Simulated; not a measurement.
# SnS2 (P6_3mc): the gap up the ladder of methods, part 2 of 2

Aim: the gap of SnS2 (P6_3mc) at several levels of theory on one structure, with the time that each takes.

Density functionals, hybrids and G0W0, plane waves, PAW. Known limits of the many-body steps: finite bands, screening cutoff and k mesh; no spin-orbit coupling in G0W0.

So far. Step 5 (PBE0 on the 6×6×2 mesh): Over mesh and listed points the gap is 2.579 eV, from k = (0.033, 0.033, 0.000) to k = (0.500, 0.000, 0.000). The least direct gap found is 2.958 eV, at k = (0.500, 0.000, 0.000). On the 6×6×2 mesh alone the same run gives 2.591 eV, so that mesh misses an edge of PBE0: 2.591 − 2.579 = +0.012 eV. PBE0 against HSE06: 2.579 − 1.888 = +0.691 eV, with the same mesh, files and cutoff, and both edges at the same k points.

In doubt: masses and optical values from hybrid runs of this build are listed as unsure (steps 7, 8), which bears on the screening that GW takes from such a start.

## Step 7: G0W0@HSE06, 6×6×2 mesh, 389 empty bands, screening to 120 eV

This step: G0W0 on HSE06, plane waves, PAW.

Input file input.yaml:

```yaml
crystal:
  lattice:
    - [3.6329521129, 0.0, 0.0]
    - [-1.8164760564, 3.1462288205, 0.0]
    - [0.0, 0.0, 11.4301507373]
  atoms:
    - { symbol: Sn, position: [0.3333333333, 0.6666666667, 0.6251043855] }
    - { symbol: Sn, position: [0.6666666667, 0.3333333333, 0.1251043855] }
    - { symbol: S, position: [0.6666666667, 0.3333333333, 0.7532371345] }
    - { symbol: S, position: [0.3333333333, 0.6666666667, 0.2532371345] }
    - { symbol: S, position: [0.0, 0.0, -0.00333952] }
    - { symbol: S, position: [0.0, 0.0, 0.49666048] }
kpoints:
  mp_grid: { grid: [6, 6, 2] }
hamiltonian:
  xc: hse06
scf:
  occupations: { method: fixed }
gw:
  n_empty_bands: 389
  ecut_chi: 120
  qp_bands: [v2, c2]
  qp_kpoints: band_edges
  screening: { model: contour_deformation }
```

Started as:

```
$ dft run input.yaml --threads 3 --pin off --max-ram 92160MiB --backend cuda --events-out ev --progress --plain --runs-dir out --devices 1 --max-vram 13GiB
```

Numbers of over 12 decimals in the logs are rounded to 6 here.

Log:

```text
GPUs: using 1 of 1 available (devices: 1).
[...]
GPU FFT provider: cuFFT
GPU libraries: cuBLAS 13.8.2, cuFFT 12.4.0, cuSOLVER 12.3.4
Crystal: 6 atoms, lattice volume = 130.648 Å³
Basis set: ecut = 420 eV, 2499 PW (Γ)
Bands: 32, of which v1, the nominal top of the filled ones, is band 26 counted from 1 (25 counted from 0)
Symmetry: 12 space group operations
[...]
k-points: 14 of 72
[...]
1    27     10.1762   -11.9163    -3.6833   -15.7878  0.8020    10.3647    10.3643  root
     1    28     10.1762   -11.9163    -3.6833   -15.7878  0.8020    10.3647    10.3643  root
[...]
12    25      5.3533   -17.6835     2.1258   -15.3962  0.7628     5.1914     5.1918  root
    12    26      6.1663   -18.3934     1.9313   -16.3114  0.7712     6.0153     6.0156  root
    12    27     10.1116   -11.1563    -3.7035   -15.0909  0.7902    10.3432    10.3427  root
    12    28     10.1116   -11.1563    -3.7035   -15.0909  0.7902    10.3432    10.3427  root
[key lines of the parts left out:]
Free energy (F): -15669.221758 eV
Fermi energy:    6.568501 eV
```

It took 57 s on 1 × NVIDIA H100 80GB HBM3 (shared by 6 runs) with 3 threads of AMD EPYC 7R13 (Zen 3), shared host; peak memory 2 GiB.

This step gave:

```yaml
bands_summed: 415
rpa_eps_infinity_on_this_mesh_eigenvalues: 5.116, 6.610, 6.610
plane_waves_in_the_screening_matrix: 411
g0w0_gap_over_the_corrected_points: 2.215 eV
k_of_the_valence_top: 0, 0, 0
k_of_the_conduction_bottom: 0, -0.5, 0
starting_gap_on_the_mesh: 1.899 eV
z_at_the_valence_top: 0.7730
z_at_the_conduction_bottom: 0.8083
least_direct_g0w0_gap_over_the_corrected_points: 2.580 eV
```

Over 11 of 14 irreducible mesh points the G0W0 gap is 2.215 eV, from k = Γ to k = (0.000, -0.500, 0.000). The HSE06 gap of this run on the mesh is 1.899 eV. The two states that bound the G0W0 gap lie that far apart at the start, so the correction of the gap is 2.215 − 1.899 = +0.316 eV. G0W0@HSE06 against G0W0@LDA with 415 bands (a further run, in the table below): 2.215 − 1.721 = +0.494 eV, with the same mesh, files and cutoffs, and both edges at the same k points.

## Step 8: G0W0@PBE0, 6×6×2 mesh, 389 empty bands, screening to 120 eV

This step: G0W0 on PBE0, plane waves, PAW.

input.yaml: that of step 7 with these lines changed.

```diff
@@ -15,3 +15,3 @@
 hamiltonian:
-  xc: hse06
+  xc: pbe0
 scf:
```

Log:

```text
GPUs: using 1 of 1 available (devices: 1).
[...]
GPU FFT provider: cuFFT
GPU libraries: cuBLAS 13.8.2, cuFFT 12.4.0, cuSOLVER 12.3.4
Crystal: 6 atoms, lattice volume = 130.648 Å³
Basis set: ecut = 420 eV, 2499 PW (Γ)
Bands: 32, of which v1, the nominal top of the filled ones, is band 26 counted from 1 (25 counted from 0)
Symmetry: 12 space group operations
[...]
k-points: 14 of 72
[...]
1    27     10.4991   -11.8775    -3.6210   -15.4484  0.8155    10.4491    10.4491  root
     1    28     10.4991   -11.8775    -3.6210   -15.4484  0.8155    10.4491    10.4491  root
[...]
12    25      4.9683   -17.7055     2.0121   -15.7966  0.7808     5.0714     5.0716  root
    12    26      5.7976   -18.4060     1.8328   -16.6853  0.7871     5.9095     5.9097  root
    12    27     10.4733   -11.1199    -3.6188   -14.7017  0.8054    10.4364    10.4364  root
    12    28     10.4733   -11.1199    -3.6188   -14.7017  0.8054    10.4364    10.4364  root
[key lines of the parts left out:]
Free energy (F): -15668.501165 eV
Fermi energy:    6.200980 eV
```

It took 64 s on 1 × NVIDIA H100 80GB HBM3 (shared by 6 runs) with 3 threads; peak memory 1.9 GiB; 76 s of CPU time.

Numbers from this step:

| Property | Result |
| --- | --- |
| bands summed | 415 |
| RPA ε∞ on this mesh (eigenvalues) | 4.642, 5.953, 5.953 |
| plane waves in the screening matrix | 411 |
| G0W0 gap over the corrected points | 2.390 eV |
| k of the valence top | 0, 0, 0 |
| k of the conduction bottom | 0, -0.5, 0 |
| starting gap on the mesh | 2.591 eV |
| Z at the valence top | 0.7880 |
| Z at the conduction bottom | 0.8216 |
| least direct G0W0 gap over the corrected points | 2.750 eV |

Over 11 of 14 irreducible mesh points the G0W0 gap is 2.390 eV, from k = Γ to k = (0.000, -0.500, 0.000). The PBE0 gap of this run on the mesh is 2.591 eV. The two states that bound the G0W0 gap lie that far apart at the start, so the correction of the gap is 2.390 − 2.591 = −0.201 eV. G0W0@PBE0 against G0W0@HSE06 with 415 bands: 2.390 − 2.215 = +0.175 eV, with the same mesh, files and cutoffs, and both edges at the same k points. The program's warnings for this run: coarse exchange mesh.

## Step 9: All levels together

Each gap is the least one over the points named; times are wall times on shared hosts, not benchmarks. A G0W0 time includes the run's own self-consistent start. Runs with listed points see these and the mesh alone, so an edge that moves elsewhere is missed. Rows marked * are further runs, not shown as steps, whose inputs differ from the G0W0 step on the same start in the columns given; solver thresholds can differ too. Symmetry makes (0.500, 0.000, 0.000) and (0.000, -0.500, 0.000) one point.

| level | mesh | files, cutoff | bands summed, screening | points | gap (eV) | valence top | conduction bottom | least direct gap (eV) | time |
| --- | --- | --- | --- | --- | --- | --- | --- | --- | --- |
| LDA | 12×12×2 | soft_2 PAW, 420 eV | - | mesh and path | 0.839 | (0.033, 0.033, 0.000) | (0.500, 0.000, 0.000) | 1.248 | 7.4 s |
| LDA+SOC | 12×12×2 | soft_2 PAW, 420 eV | - | mesh and listed points | 0.838 | (0.033, 0.033, 0.000) | (0.500, 0.000, 0.000) | 1.247 | 9.1 s |
| HSE06 | 6×6×2 | soft_2 PAW, 420 eV | - | mesh and listed points | 1.888 | (0.033, 0.033, 0.000) | (0.500, 0.000, 0.000) | 2.270 | 29 s |
| PBE0 | 6×6×2 | soft_2 PAW, 420 eV | - | mesh and listed points | 2.579 | (0.033, 0.033, 0.000) | (0.500, 0.000, 0.000) | 2.958 | 21 s |
| G0W0@LDA* | 6×6×2 | soft_2 PAW, 420 eV | 163, 60 eV | 11 of 14 irreducible mesh points | 1.662 | Γ | (0.000, -0.500, 0.000) | 2.054 | 16 s |
| G0W0@LDA* | 6×6×2 | soft_2 PAW, 420 eV | 415, 120 eV | 11 of 14 irreducible mesh points | 1.721 | Γ | (0.000, -0.500, 0.000) | 2.086 | 31 s |
| G0W0@LDA | 6×6×2 | soft_2 PAW, 420 eV | 865, 200 eV | 11 of 14 irreducible mesh points | 1.733 | Γ | (0.000, -0.500, 0.000) | 2.088 | 1.8 min |
| G0W0@HSE06 | 6×6×2 | soft_2 PAW, 420 eV | 415, 120 eV | 11 of 14 irreducible mesh points | 2.215 | Γ | (0.000, -0.500, 0.000) | 2.580 | 57 s |
| G0W0@PBE0 | 6×6×2 | soft_2 PAW, 420 eV | 415, 120 eV | 11 of 14 irreducible mesh points | 2.390 | Γ | (0.000, -0.500, 0.000) | 2.750 | 64 s |

## Step 10: Results

```
LDA, over mesh and path                                            : 0.839 eV
LDA+SOC, over mesh and listed points                               : 0.838 eV
HSE06, over mesh and listed points                                 : 1.888 eV
PBE0, over mesh and listed points                                  : 2.579 eV
G0W0@LDA (865 bands, 6×6×2), over 11 of 14 irreducible mesh points : 1.733 eV
G0W0@HSE06, over 11 of 14 irreducible mesh points                  : 2.215 eV
G0W0@PBE0, over 11 of 14 irreducible mesh points                   : 2.390 eV
known limits                                                       : finite bands, screening cutoff and k mesh; no spin-orbit coupling in G0W0
```

What this shows: The rows run from 0.838 eV (LDA+SOC) to 2.579 eV (PBE0). They differ in mesh, bands and screening cutoff of G0W0 and the points over which the gap was sought as well as in level, so only pairs that share these are like for like. LDA+SOC against LDA: 0.838 − 0.839 = −0.001 eV, with the same mesh, set of files (read in its fully relativistic form for the spin-orbit run) and cutoff, and both edges at the same k points. The spin-orbit run sees mesh and listed points alone, so its gap is an upper bound: the coupling can move an edge off these points, the more so as this crystal has no centre of inversion, and the change over the zone, its sign included where it is small, is not known. PBE0 against HSE06: 2.579 − 1.888 = +0.691 eV, with the same mesh, files and cutoff, and both edges at the same k points. G0W0@HSE06 against G0W0@LDA with 415 bands: 2.215 − 1.721 = +0.494 eV, with the same mesh, files and cutoffs, and both edges at the same k points. G0W0@PBE0 against G0W0@HSE06 with 415 bands: 2.390 − 2.215 = +0.175 eV, with the same mesh, files and cutoffs, and both edges at the same k points. G0W0@LDA (865 bands, 6×6×2) moves the gap of its own start on the mesh by 1.733 − 0.847 = +0.886 eV, between the same two levels. Over mesh and path, LDA puts the valence top at k = (0.033, 0.033, 0.000), where no G0W0 correction was computed. The G0W0 gap over the whole zone is therefore not known from this run; at its settings it can only be equal to or under the 1.733 eV found, and no correction is carried over from another point. For the start itself the gap is 0.839 eV over mesh and path and 0.847 eV on the mesh of the G0W0 run, in runs that differ in mesh (12×12×2 and 6×6×2). G0W0@HSE06 moves the gap of its own start on the mesh by 2.215 − 1.899 = +0.316 eV, between the same two levels. Over mesh and listed points, HSE06 puts the valence top at k = (0.033, 0.033, 0.000), where no G0W0 correction was computed. The G0W0 gap over the whole zone is therefore not known from this run; at its settings it can only be equal to or under the 2.215 eV found, and no correction is carried over from another point. For the start itself the gap is 1.888 eV over mesh and listed points and 1.899 eV on the mesh of the G0W0 run. G0W0@PBE0 moves the gap of its own start on the mesh by 2.390 − 2.591 = −0.201 eV, between the same two levels. Over mesh and listed points, PBE0 puts the valence top at k = (0.033, 0.033, 0.000), where no G0W0 correction was computed. The G0W0 gap over the whole zone is therefore not known from this run; at its settings it can only be equal to or under the 2.390 eV found, and no correction is carried over from another point. For the start itself the gap is 2.579 eV over mesh and listed points and 2.591 eV on the mesh of the G0W0 run. What spin-orbit coupling does to the G0W0 levels was not computed, so no sum with the G0W0 gap is formed. For G0W0@LDA: from 163 bands and 60 eV to 865 bands and 200 eV the gap moves by 1.733 − 1.662 = +0.071 eV (rung by rung 1.662, 1.721, 1.733 eV); bands and screening cutoff rise together, so their parts are not told apart. A line in one over the bands through the two highest rungs gives 1.733 + (1.733 − 1.721) × 415 / (865 − 415) = 1.744 eV, and through the pair below 1.721 + (1.721 − 1.662) × 163 / (415 − 163) = 1.759 eV. The two agree within 0.03 eV and the same two states bound the gap in each rung, so 1.744 eV is taken as an estimate of the limit on this mesh. The other G0W0 rows are shown at one basis each (415 bands), so their distance from the limit is not known here. For G0W0@PBE0: the program's warnings for this run: coarse exchange mesh. The G0W0 runs are scalar-relativistic. No pair of G0W0 runs that differ in the mesh alone is shown (6×6×2 is a supercell whose nearest images lie 22 Å apart), so the error from the mesh is not known here. G0W0@LDA runs of this series with other atomic data on the same mesh, not shown as steps, give 1.729 eV (hard PAW, 640 eV, 423 bands, screening to 120 eV; the table's row with the same empty bands and screening cutoff has 1.721 eV); where bands and cutoffs differ too, the part of the files is not isolated.

[Paths, hosts, dates, memory and timing lines, banners, echoed tables and standing remarks are left out of the program output.]

[Logs are printed without paths, hosts, clocks, repeated set-up lines and the standing remarks that a program may print on its own settings, such as how far it seeks lower states.]

[Runs of the session that timed out or met a known fault of the program may be left out.]

[Cells called generated may have been cut or substituted from an entry of the Crystallography Open Database or the Materials Project.]

[Hosts, paths, dates, database ids (printed as entryN), source tags and the programs' standing remarks are cut or masked in the printed files.]

[Where an RPA ε∞ is given, it is that of the G0W0 mesh and is not shown converged in it. Names of k-points follow the symmetry that the program found, which can be lower than the space group named. Band edges on a path are those of the sampled points; other points can move an edge, and change direct to indirect where valleys lie close.]

[Hybrid gaps are those of their k-mesh and are not shown converged in it.]
